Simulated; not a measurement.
**SiC (F-43m): Mg_Si, q = +1**

Wanted: the geometry of Mg_Si at charge +1 in SiC (F-43m), and the states that it brings. We take a cell of 54 host atoms with 1 Si taken out and 1 Mg put in.

Program: an electronic-structure code. Level of theory: plane-wave PAW DFT, r2SCAN; relaxation and single points of a defect supercell at fixed charge in a uniform background. Results are calculated unless marked as measured.

### Step 1. Set-up

The cell holds 54 atoms: 26 Si, 27 C and 1 Mg. Its edges and angles: a = 9.242 Å, b = 9.242 Å, c = 9.242 Å, α = 60.0°, β = 60.0°, γ = 60.0°. It derives from SiC (space group F-43m). Nearest the centre at fractional (0.333, 0.667, 0.667): Mg35 at 0.00 Å, C30 at 1.89 Å, C34 at 1.89 Å, C36 at 1.89 Å, C18 at 1.89 Å, Si25 at 3.08 Å, Si23 at 3.08 Å, Si13 at 3.08 Å. The cell carries charge +1.

As a file:

```xyz
54
Lattice="0.0000 6.5349 6.5349 6.5349 0.0000 6.5349 6.5349 6.5349 0.0000" Properties=species:S:1:pos:R:3 pbc="T T T"
Si    0.0000    0.0000    0.0000
C     1.0891    1.0891    1.0891
Si    2.1783    2.1783    0.0000
C     3.2674    3.2674    1.0891
Si    4.3566    4.3566    0.0000
C     5.4457    5.4457    1.0891
Si    2.1783    0.0000    2.1783
C     3.2674    1.0891    3.2674
Si    4.3566    2.1783    2.1783
C     5.4457    3.2674    3.2674
Si    6.5349    4.3566    2.1783
C     7.6240    5.4457    3.2674
Si    4.3566    0.0000    4.3566
C     5.4457    1.0891    5.4457
Si    6.5349    2.1783    4.3566
C     7.6240    3.2674    5.4457
Si    8.7132    4.3566    4.3566
C     9.8023    5.4457    5.4457
Si    0.0000    2.1783    2.1783
C     1.0891    3.2674    3.2674
Si    2.1783    4.3566    2.1783
C     3.2674    5.4457    3.2674
Si    4.3566    6.5349    2.1783
C     5.4457    7.6240    3.2674
Si    2.1783    2.1783    4.3566
C     3.2674    3.2674    5.4457
Si    4.3566    4.3566    4.3566
C     5.4457    5.4457    5.4457
Si    6.5349    6.5349    4.3566
C     7.6240    7.6240    5.4457
Si    4.3566    2.1783    6.5349
C     5.4457    3.2674    7.6240
Si    6.5349    4.3566    6.5349
C     7.6240    5.4457    7.6240
Mg    8.7132    6.5349    6.5349
C     9.8023    7.6240    7.6240
Si    0.0000    4.3566    4.3566
C     1.0891    5.4457    5.4457
Si    2.1783    6.5349    4.3566
C     3.2674    7.6240    5.4457
Si    4.3566    8.7132    4.3566
C     5.4457    9.8023    5.4457
Si    2.1783    4.3566    6.5349
C     3.2674    5.4457    7.6240
Si    4.3566    6.5349    6.5349
C     5.4457    7.6240    7.6240
Si    6.5349    8.7132    6.5349
C     7.6240    9.8023    7.6240
Si    4.3566    4.3566    8.7132
C     5.4457    5.4457    9.8023
Si    6.5349    6.5349    8.7132
C     7.6240    7.6240    9.8023
Si    8.7132    8.7132    8.7132
C     9.8023    9.8023    9.8023
```

Known beforehand: the electronic dielectric constant, 7.06, and the static one, 10.43, computed on the host (DFPT, PBEsol, on the r2SCAN cell), and a cell off the functional's own equilibrium shifts the ionic part.

The cell's shortest repeat is 9.2 Å.

Spin is on, and the cell's moment is fixed at 3 μB.

### Step 2. Relaxation, r2SCAN

Each atom starts 0.05 Å or so off its site in a random direction: a symmetric start keeps its symmetry, and would miss off-centre moves and Jahn–Teller distortions. Forces are taken on a 2×2×2 shifted mesh. The cell holds 1 electron fewer than the neutral one, with a uniform background that keeps it neutral on the whole. The moment is locked at 3 μB to get this spin state; other moments, where tried, are runs of their own.

Input file qp1_M3.relax/input.yaml:

```yaml
crystal:
  lattice:
    - [0.0, 2.17829624, 2.17829624]
    - [2.17829624, 0.0, 2.17829624]
    - [2.17829624, 2.17829624, 0.0]
  atoms:
    - { symbol: Si, position: [0.0, 0.0, 0.0] }
    - { symbol: C, position: [0.25, 0.25, 0.25] }
  supercell: [3, 3, 3]
  defects: [{ substitution: { at: 34, symbol: Mg } }]
total_charge: 1
basis:
  ecutwfc: 500
  xc_grid: 2
hamiltonian:
  xc: r2scan
  pseudopotentials: { kind: paw, paw: { folder: soft_1 } }
kpoints:
  mp_grid: { grid: [2, 2, 2], shift: [0.5, 0.5, 0.5] }
magnetization:
  spin_polarized: true
  initial_magnetization: 3
  spin_locking: { lock_magnetization: hard }
scf:
  occupations: { method: fixed }
  max_iter: 80
output:
  forces: true
  charged_corrections: { epsilon: 7.06, static_epsilon: 10.43 }
relax:
  f_tol: 0.02
  max_steps: 80
  random_displacement: { amplitude: 0.05, seed: 665 }
checkpoint:
  write: "../qp1_M3.relax.run"
  compress: false
  write_wavefunctions: true
  write_every: 100000
```

Launch:

```console
dft run input.yaml --threads 4 --pin off --max-ram 7536MiB --backend cpu --events-out ev --progress --plain --runs-dir out
```

Numbers of over 12 decimals in the logs are rounded to 6 here.

Output:

```text
[... repeated set-up lines and file paths are left out, and long positions are rounded to six places ...]
Warning: This run holds its total moment fixed (magnetization.spin_locking.lock_magnetization: hard) and mixes its density by anderson or broyden (scf.mixing.algorithm, typed or taken by auto). [...]
Engine: dft, aarch64-unknown-linux-gnu
Pseudopotentials: kind: paw
Pseudopotential: Si, paw, valence charge 4, recommended cutoff 500 eV (meta_gga), soft_1/Si.paw
Pseudopotential: C, paw, valence charge 4, recommended cutoff 500 eV (meta_gga), soft_1/C.paw
Pseudopotential: Mg, paw, valence charge 10, recommended cutoff 500 eV (meta_gga), soft_1/Mg.paw
Functional definition: r2SCAN
  parameter k0 = 0.174
  parameter k1 = 0.065
  parameter a1 = 4.9479
  exchange = r2scan_x(k0 = k0, k1 = k1, a1 = a1)
  correlation = r2scan_c
Crystal: 54 atoms, lattice volume = 558.142 Å³
Basis set: ecut = 500 eV, 14163 PW (Γ), exchange–correlation on 144×144×144 points (8 copies of the dense FFT grid, shifted against one another)
Bands: 166, of which v1, the nominal top of the filled ones, is band 111 counted from 1 (110 counted from 0)
Symmetry: 1 space group operations
k-points: 4 of 8 (time reversal used)
Non-local potential: Si, projectors of the file, l = 0: 2, l = 1: 2, l = 2: 1
Non-local potential: C, projectors of the file, l = 0: 2, l = 1: 2, l = 2: 1
Non-local potential: Mg, projectors of the file, l = 0: 3, l = 1: 2, l = 2: 1
PAW form: soft (Blöchl's): semilocal exchange-correlation on the pseudo side does not see the compensation charge
PAW frozen core: Si, regenerated for the run's functional (the file was generated under x = pbe(κ = 0.804, μ = 0.219515), c = pbe(β = 0.066725))
PAW frozen core: C, regenerated for the run's functional (the file was generated under x = pbe(κ = 0.804, μ = 0.219515), c = pbe(β = 0.066725))
PAW frozen core: Mg, regenerated for the run's functional (the file was generated under x = pbe(κ = 0.804, μ = 0.219515), c = pbe(β = 0.066725))
PAW one-centre angular grid: Si, 302 points (default); XC on 160 Gauss nodes
PAW one-centre angular grid: C, 302 points (default); XC on 219 of its mesh's 2255 points in the sphere
PAW one-centre angular grid: Mg, 302 points (default); XC on 224 Gauss nodes
Initial density: superposition of atomic densities (chi_scale 0.1, normalization cell, long waves kept (reshape's long-wave potential 0.20 eV rms))
Starting moments: Σ|m| = 3 μB on 54 of 54 sites
Initial wavefunctions: pseudopotential atomic-orbital guess
Functional: x = r2scan, c = r2scan; τ floored in thin density (d = 2e-4 eV/Å³)
SCF iter   1: F=—  HF=-25393.532561 eV  |F-HF|=—  |Δ(HF+E_count)|=         —  Δρ=7.46e-2 (↑7.46e-2 ↓7.04e-2)  dr2=1.61e2  dr2_τ=3.69e0  dr2_m=7.00e-2  M=3.000 μB ∫|m|=3.001 μB  β_m=1.20  ethr=3.10e-3  ⟨swp⟩=5.0  Hψ=4576  notcnv=0  defer=408
preconditioner: auto → Resta (q_TF=auto, 2.338 Å⁻¹)  ε∞=3.9  [insulator: Δε(μ)=0.045 eV  Ē_g=13.517 eV  n_scr=112 (ndim 8)  ℏωp=22.9 eV  f_vac=0.000  ε∞_Penn≈3.9]
spin=Collinear: Resta preconditioning applied to the charge; magnetization (m = ρ↑ − ρ↓) channel mixes plain (no charge-response kernel on spin).
SCF iter   2: F=—  HF=-25362.782014 eV  |F-HF|=—  |Δ(HF+E_count)|=    3.08e1  Δρ=4.27e-2 (↑4.27e-2 ↓4.21e-2)  dr2=4.93e1  dr2_τ=2.37e-1  dr2_m=1.54e-1  M=3.000 μB ∫|m|=3.361 μB  β_m=1.20  ethr=3.10e-3  ⟨swp⟩=3.0  Hψ=2295  notcnv=0  defer=419  κ⁻¹=1.0e0(r=1)
SCF iter   3: F=—  HF=-25354.108203 eV  |F-HF|=—  |Δ(HF+E_count)|=    8.67e0  Δρ=1.91e-2 (↑1.77e-2 ↓1.91e-2)  dr2=6.92e0  dr2_τ=2.78e-2  dr2_m=3.47e-2  M=3.000 μB ∫|m|=3.482 μB  β_m=1.20  ethr=3.10e-3  ⟨swp⟩=3.4  Hψ=1986  notcnv=0  defer=422  κ⁻¹=6.4e-2(r=2)
SCF iter   4: F=—  HF=-25354.170072 eV  |F-HF|=—  |Δ(HF+E_count)|=   6.19e-2  Δρ=1.15e-2 (↑1.15e-2 ↓1.09e-2)  dr2=1.91e0  dr2_τ=1.15e-2  dr2_m=5.60e-3  M=3.000 μB ∫|m|=3.273 μB  β_m=1.20  ethr=3.10e-3  ⟨swp⟩=3.0  Hψ=2026  notcnv=0  defer=418  κ⁻¹=2.0e-2(r=3)
SCF iter   5: F=—  HF=-25354.463682 eV  |F-HF|=—  |Δ(HF+E_count)|=   2.94e-1  Δρ=6.59e-3 (↑5.65e-3 ↓6.59e-3)  dr2=6.57e-1  dr2_τ=3.77e-3  dr2_m=1.50e-2  M=3.000 μB ∫|m|=3.268 μB  β_m=1.20  ethr=8.64e-4  ⟨swp⟩=3.0  Hψ=1557  notcnv=0  defer=423  κ⁻¹=1.3e-3(r=4)
SCF iter   6: F=—  HF=-25354.493489 eV  |F-HF|=—  |Δ(HF+E_count)|=   2.98e-2  Δρ=3.86e-3 (↑3.86e-3 ↓3.84e-3)  dr2=1.99e-1  dr2_τ=1.42e-3  dr2_m=2.79e-3  M=3.000 μB ∫|m|=3.297 μB  β_m=1.20  ethr=2.97e-4  ⟨swp⟩=3.0  Hψ=1700  notcnv=0  defer=428  κ⁻¹=7.8e-4(r=5)
SCF iter   7: F=—  HF=-25354.526755 eV  |F-HF|=—  |Δ(HF+E_count)|=   3.33e-2  Δρ=1.46e-3 (↑1.12e-3 ↓1.46e-3)  dr2=3.43e-2  dr2_τ=5.47e-4  dr2_m=2.50e-3  M=3.000 μB ∫|m|=3.293 μB  β_m=1.20  ethr=9.02e-5  ⟨swp⟩=3.0  Hψ=1850  notcnv=0  defer=428  κ⁻¹=4.1e-4(r=6)
SCF iter   8: F=—  HF=-25354.531804 eV  |F-HF|=—  |Δ(HF+E_count)|=   5.05e-3  Δρ=5.80e-4 (↑4.91e-4 ↓5.80e-4)  dr2=4.62e-3  dr2_τ=4.59e-5  dr2_m=2.17e-4  M=3.000 μB ∫|m|=3.274 μB  β_m=1.20  ethr=1.55e-5  ⟨swp⟩=3.0  Hψ=1676  notcnv=0  defer=428  κ⁻¹=2.7e-5(r=7)
SCF iter   9: F=—  HF=-25354.532511 eV  |F-HF|=—  |Δ(HF+E_count)|=   7.07e-4  Δρ=2.86e-4 (↑2.86e-4 ↓2.85e-4)  dr2=1.37e-3  dr2_τ=1.05e-5  dr2_m=2.75e-5  M=3.000 μB ∫|m|=3.274 μB  β_m=1.20  ethr=2.09e-6  ⟨swp⟩=2.1  Hψ=2037  notcnv=0  defer=428  κ⁻¹=1.1e-5(r=8)
SCF iter  10: F=—  HF=-25354.532819 eV  |F-HF|=—  |Δ(HF+E_count)|=   3.07e-4  Δρ=1.88e-4 (↑1.53e-4 ↓1.88e-4)  dr2=3.97e-4  dr2_τ=4.19e-6  dr2_m=2.32e-5  M=3.000 μB ∫|m|=3.272 μB  β_m=1.20  ethr=6.22e-7  ⟨swp⟩=2.0  Hψ=1644  notcnv=0  defer=428  κ⁻¹=3.3e-6(r=8)
SCF iter  11: F=—  HF=-25354.532926 eV  |F-HF|=—  |Δ(HF+E_count)|=   1.08e-4  Δρ=1.27e-4 (↑1.05e-4 ↓1.27e-4)  dr2=2.21e-4  dr2_τ=1.73e-6  dr2_m=6.52e-6  M=3.000 μB ∫|m|=3.272 μB  β_m=1.20  ethr=1.80e-7  ⟨swp⟩=2.0  Hψ=1679  notcnv=0  defer=428  κ⁻¹=1.4e-5(r=8)
SCF iter  12: F=—  HF=-25354.532986 eV  |F-HF|=—  |Δ(HF+E_count)|=   5.99e-5  Δρ=3.75e-5 (↑3.16e-5 ↓3.75e-5)  dr2=1.55e-5  dr2_τ=2.43e-7  dr2_m=2.00e-6  M=3.000 μB ∫|m|=3.272 μB  β_m=1.20  ethr=9.99e-8  ⟨swp⟩=2.0  Hψ=1713  notcnv=0  defer=428  κ⁻¹=9.2e-6(r=8)
SCF iter  13: F=—  HF=-25354.532995 eV  |F-HF|=—  |Δ(HF+E_count)|=   8.51e-6  Δρ=1.64e-5 (↑1.24e-5 ↓1.64e-5)  dr2=4.00e-6  dr2_τ=3.60e-8  dr2_m=2.19e-7  M=3.000 μB ∫|m|=3.273 μB  β_m=1.20  ethr=4.52e-9  ⟨swp⟩=4.0  Hψ=3616  notcnv=0  κ⁻¹=6.3e-6(r=8)
SCF iter  14: F=-25354.532995 eV  HF=-25354.532995 eV  |F-HF|=1.15e-7  |Δ(HF+E_count)|=   2.73e-7  Δρ=7.91e-6 (↑6.94e-6 ↓7.91e-6)  dr2=9.08e-7  dr2_τ=6.41e-9  dr2_m=2.07e-8  M=3.000 μB ∫|m|=3.273 μB  ethr=1.81e-9  ⟨swp⟩=3.5  Hψ=3162  notcnv=0
SCF 1 converged in 14 iterations: F = -25354.532995 eV  dr2 = 9.08e-7
[...]
SCF iter   3: F=—  HF=-25358.197739 eV  |F-HF|=—  |Δ(HF+E_count)|=   5.15e-6  Δρ=7.85e-5 (↑7.45e-5 ↓7.85e-5)  dr2=9.59e-5  dr2_τ=8.38e-7  dr2_m=4.09e-7  M=3.000 μB ∫|m|=3.281 μB  β_m=1.20  ethr=1.58e-7  ⟨swp⟩=2.5  Hψ=1796  notcnv=0  defer=411  κ⁻¹=1.7e-1(r=2)
SCF iter   4: F=—  HF=-25358.197515 eV  |F-HF|=—  |Δ(HF+E_count)|=   2.24e-4  Δρ=3.31e-5 (↑3.31e-5 ↓2.97e-5)  dr2=1.96e-5  dr2_τ=1.60e-7  dr2_m=1.10e-7  M=3.000 μB ∫|m|=3.281 μB  β_m=1.20  ethr=4.34e-8  ⟨swp⟩=2.0  Hψ=1798  notcnv=0  defer=399  κ⁻¹=1.9e-2(r=3)
SCF iter   5: F=—  HF=-25358.197518 eV  |F-HF|=—  |Δ(HF+E_count)|=   3.49e-6  Δρ=1.18e-5 (↑1.14e-5 ↓1.18e-5)  dr2=2.05e-6  dr2_τ=1.59e-8  dr2_m=8.68e-8  M=3.000 μB ∫|m|=3.281 μB  β_m=1.20  ethr=8.89e-9  ⟨swp⟩=2.0  Hψ=1812  notcnv=0  defer=399  κ⁻¹=3.9e-3(r=4)
SCF iter   6: F=—  HF=-25358.197519 eV  |F-HF|=—  |Δ(HF+E_count)|=   8.15e-7  Δρ=7.91e-6 (↑6.73e-6 ↓7.91e-6)  dr2=8.51e-7  dr2_τ=4.51e-9  dr2_m=9.83e-9  M=3.000 μB ∫|m|=3.281 μB  β_m=1.20  ethr=9.30e-10  ⟨swp⟩=2.2  Hψ=1699  notcnv=0  defer=399  κ⁻¹=7.8e-4(r=5)
SCF iter   7: F=—  HF=-25358.197519 eV  |F-HF|=—  |Δ(HF+E_count)|=   2.63e-7  Δρ=3.24e-6 (↑3.24e-6 ↓2.81e-6)  dr2=1.34e-7  dr2_τ=1.11e-9  dr2_m=5.46e-9  M=3.000 μB ∫|m|=3.281 μB  β_m=1.20  ethr=3.85e-10  ⟨swp⟩=2.0  Hψ=1737  notcnv=0  defer=399  κ⁻¹=1.6e-4(r=6)
SCF iter   8: F=-25358.197519 eV  HF=-25358.197519 eV  |F-HF|=5.14e-9  |Δ(HF+E_count)|=   6.17e-8  Δρ=1.59e-6 (↑1.43e-6 ↓1.59e-6)  dr2=4.12e-8  dr2_τ=3.06e-10  dr2_m=7.50e-10  M=3.000 μB ∫|m|=3.281 μB  ethr=4.52e-11  ⟨swp⟩=4.0  Hψ=3569  notcnv=0
SCF 6 converged in 8 iterations: F = -25358.197519 eV  dr2 = 4.12e-8
relax step   6: F+E_penalty+E_count = -25358.19751944 eV  Δ(F+E_penalty+E_count) = -6.613e-4 eV  max|allowed force component| = 3.916e-3 eV/Å  Δτ_max = 0.0046 Å  (8 SCF iters, accepted)
NSCF: frozen V_eff on 4 k-points
the band table was solved once a step of the walk had ended and its energy, with any forces and stress, was formed, with the checks that follow a solve (7852 applications of the Hamiltonian). They found nothing against the state; [...]
iter 1 solved again at ethr=1.86e-11 eV; its pass at ethr=3.10e-3 eV (dr2=4.11e-8 eV) is discarded
SCF iter   1: F=—  HF=-25358.197519 eV  |F-HF|=—  |Δ(HF+E_count)|=         —  Δρ=1.59e-6 (↑1.43e-6 ↓1.59e-6)  dr2=4.12e-8  dr2_τ=3.06e-10  dr2_m=7.49e-10  M=3.000 μB ∫|m|=3.281 μB  β_m=1.20  ethr=1.86e-11  ⟨swp⟩=1.0  Hψ=3688  notcnv=0
SCF iter   2: F=-25358.197519 eV  HF=-25358.197519 eV  |F-HF|=5.12e-9  |Δ(HF+E_count)|=   6.87e-9  Δρ=1.08e-6 (↑1.05e-6 ↓1.08e-6)  dr2=2.16e-8  dr2_τ=1.33e-10  dr2_m=6.77e-11  M=3.000 μB ∫|m|=3.281 μB  ethr=1.86e-11  ⟨swp⟩=3.0  Hψ=3048  notcnv=0
SCF 7 converged in 2 iterations: F = -25358.197519 eV  dr2 = 2.16e-8
NSCF: frozen V_eff on 4 k-points
the band table was solved once a step of the walk had ended and its energy, with any forces and stress, was formed, with the checks that follow a solve (4937 applications of the Hamiltonian). They found nothing against the state; [...]
SCF converged after 2 iterations
Stability not checked: this state was not tested for a lower state beside it, because the mixer in use, unlike msr1, does not test its closes by its own steps (another_mixer; see scf.mixing.algorithm and scf.lower_state_search)
Magnetization: 3.0000 μB (112.0000 up, 109.0000 down)
Absolute magnetization: 3.2863 μB (∫|ρ↑−ρ↓|, with the PAW one-centre terms)
Spin contamination: 0.0231 ħ² per cell (⟨S²⟩ above its minimum at these occupations)
Per-site moments (μB) at R_I (Å): [(-5.5587208670035456e-5, 0.777417), (0.0068174, 0.775929), (-0.000172179, 0.777470), [... 51 left out ...]
Free energy (F): -25358.197519 eV
Harris-Foulkes:  -25358.197519 eV  (|F-HF|=5.12e-9)
Internal energy: -25358.197519 eV  (E = F + TS)
E sigma→0 (E₀):  -25358.197519 eV
Fermi energy:    9.259880 (↑ 9.259880, ↓ 9.094142) eV
--- Per-component energies (eV) ---
  E_band       = 340.004261
  E_kinetic    = 3626.862860
  E_local      = -4347.255970  (includes V_loc(G=0)·N_el)
  E_nonlocal   = 1364.019509
  E_hartree    = 1504.294032
  E_xc         = -2701.183466
  E_vxc        = -3151.126166  (∫ρ·V_xc dr)
  E_paw        = -16523.104260  (= ΣΔE_a)
  E_vpaw       = -308.330450  (= ΣTr[D̂ρ^β])
  E_aug_tail   = 0.000358  (compensation charges beyond the density's cutoff)
  E_vtau       = 147.246239  (kinetic-family band-sum trace: ∫τ·v_τ [+ j·A + Jᵃ·Aᵃ] dr)
  E_ewald      = -8279.148218
  E_core_change = -2.682364  (= ΣΔE_core)
  E_smearing   = -0.000000  (= −TS)
  E_closure    = -0.000000  (closes the sum)
  E_deformation_potential = 18.062910  (in the stress; not in F)
  Σ components = -25358.197519   (vs F -25358.197519, Δ=0.00e0)
--- Forces (eV/Å), atoms counted from 1 ---
  atom   1  Si    -0.00209165     0.00007643     0.00010470
  atom   2  C      0.00045941     0.00076604     0.00093359
  [... 2 atoms left out ...]
  atom   5  Si    -0.00174173     0.00184874    -0.00025488
  [... 7 atoms left out ...]
  atom  13  Si    -0.00125322    -0.00180358     0.00127497
  [... 4 atoms left out ...]
  atom  18  C      0.00092691    -0.00256435    -0.00100008
  [... 4 atoms left out ...]
  atom  23  Si     0.00087102    -0.00169141    -0.00100978
  [... 6 atoms left out ...]
  atom  30  C      0.00113959    -0.00210436    -0.00029263
  atom  31  Si     0.00126367    -0.00079729    -0.00188893
  [... 2 atoms left out ...]
  atom  34  C      0.00127030    -0.00217236    -0.00185617
  atom  35  Mg    -0.00210470     0.00383175     0.00074828
  atom  36  C      0.00072472    -0.00255168    -0.00127683
  [... 16 atoms left out ...]
  atom  53  Si    -0.00200919     0.00303404     0.00263424
  [... 1 atom left out ...]
  max |Σ_I F_I| component: 4.64e-3 eV/Å
--- Charged-cell corrections in eV (Makov–Payne, q = +1.000 e, ε = 10.430) ---
  F (periodic)     = -25358.197519  (uncorrected; the corrections below are reported, never added to it)
  E_corr1          = +0.242156  (monopole, q²α_M/2εL)
  F Makov-Payne    = -25357.955363  (F + E_corr1; no measured alignment; for a localised charge, not one spread in a band: unchecked)
  no potential alignment in this run, which stands beside a crystal: run the host's input off dft write-host-input, and read the two finished runs by dft place-levels (neither reads a slab, a wire or a sheet, whose cell leaves a vacuum)
--- Band table (eV; the first three rows and the last of 8) ---
  k-point 0 ↑: bands = ["-67.7479", "-32.8779", "-32.8778", "-32.8758", [... 158 left out ...] "18.1248", "18.3036", "18.4146", "18.5640"]
  k-point 1 ↑: bands = ["-67.7479", "-32.8779", "-32.8778", "-32.8758", [... 158 left out ...] "18.0228", "18.0587", "18.2694", "18.2802"]
  [... further k-points left out ...]
--- Relaxed structure (6 steps of the walk, 5 accepted, 0 SCFs on fresh bases) ---
  F+E_penalty+E_count = -25358.19751944 eV   max|allowed force component| = 3.916e-3 eV/Å
  atoms:
    - { symbol: Si, position: [9.713970208067172e-5, -3.864454509714041e-5, 0.000503] }
    - { symbol: C, position: [0.083634, 0.083207, 0.083747] }
    [... 2 atoms left out ...]
    - { symbol: Si, position: [-0.000964, 0.003573, 0.665795] }
    [... 7 atoms left out ...]
    - { symbol: Si, position: [-0.000954, 0.665245, 0.004122] }
    [... 4 atoms left out ...]
    - { symbol: C, position: [0.053864, 0.759765, 0.760322] }
    [... 4 atoms left out ...]
    - { symbol: Si, position: [0.332298, 0.003420, 0.665719] }
    [... 6 atoms left out ...]
    - { symbol: C, position: [0.426845, 0.386844, 0.760286] }
    - { symbol: Si, position: [0.332298, 0.665182, 0.003955] }
    [... 2 atoms left out ...]
    - { symbol: C, position: [0.426871, 0.759753, 0.387350] }
    - { symbol: Mg, position: [0.333161, 0.666236, 0.666698] }
    - { symbol: C, position: [0.426493, 0.759382, 0.759925] }
    [... 16 atoms left out ...]
    - { symbol: Si, position: [0.670495, 0.665188, 0.665721] }
    [... 1 atom left out ...]
```

Wall time 6.4 min (4 threads of Arm Neoverse V1, shared host); peak memory 3.3 GiB; 25 min of CPU time.

Step by step:

```
step  energy less that of the first step (eV)  largest force component (eV/Å)
   1                                   0.0000                          4.0313
   2                                  -2.7517                          1.8282
   3                                  -3.6439                          0.2635
   4                                  -3.6639                          0.0384
   5                                  -3.6637                          0.0346
   6                                  -3.6645                          0.0039
```

Relaxation step 5 was tried and not accepted.

The atoms that moved most (Å, from the sites as typed, ahead of the random displacement, the mean shift of all atoms taken out):

```
atom      dx      dy      dz  length
 C18   0.130  -0.129  -0.129   0.224
 C34  -0.129  -0.129   0.130   0.224
 C30  -0.129   0.130  -0.129   0.224
 C36   0.125   0.125   0.125   0.217
Si17  -0.020  -0.015  -0.016   0.030
Si29  -0.015  -0.020  -0.015   0.030
Si33  -0.016  -0.015  -0.020   0.030
Si13   0.016   0.017  -0.016   0.028
```

The largest force component ends at 0.0039 eV/Å, within the tolerance of 0.02 eV/Å. The energy fell by 3.66 eV, counted from the randomly displaced start.

Neighbours of Mg35 at the end:

```
atom  distance (Å)
 C18         2.108
 C34         2.108
 C30         2.108
 C36         2.111
Si17         3.096
Si33         3.096
Si29         3.096
 Si5         3.103
Si21         3.103
Si13         3.103
Si25         3.104
Si51         3.104
Si47         3.104
Si23         3.108
Si31         3.108
Si53         3.108
```

[end of part 1 of 2]

[Logs are printed without paths, hosts, clocks, repeated set-up lines and the standing remarks that a program may print on its own settings, such as how far it seeks lower states.]

[Hosts, paths, dates, database ids (printed as entryN), source tags and the programs' standing remarks are cut or masked in the printed files.]

[A defect's name tells the site on which it was built; relaxed atoms can leave that site.]

[For some hosts the program warned that the k-mesh of the response run may be too coarse for force constants and the static dielectric constant; such warnings are not shown here.]
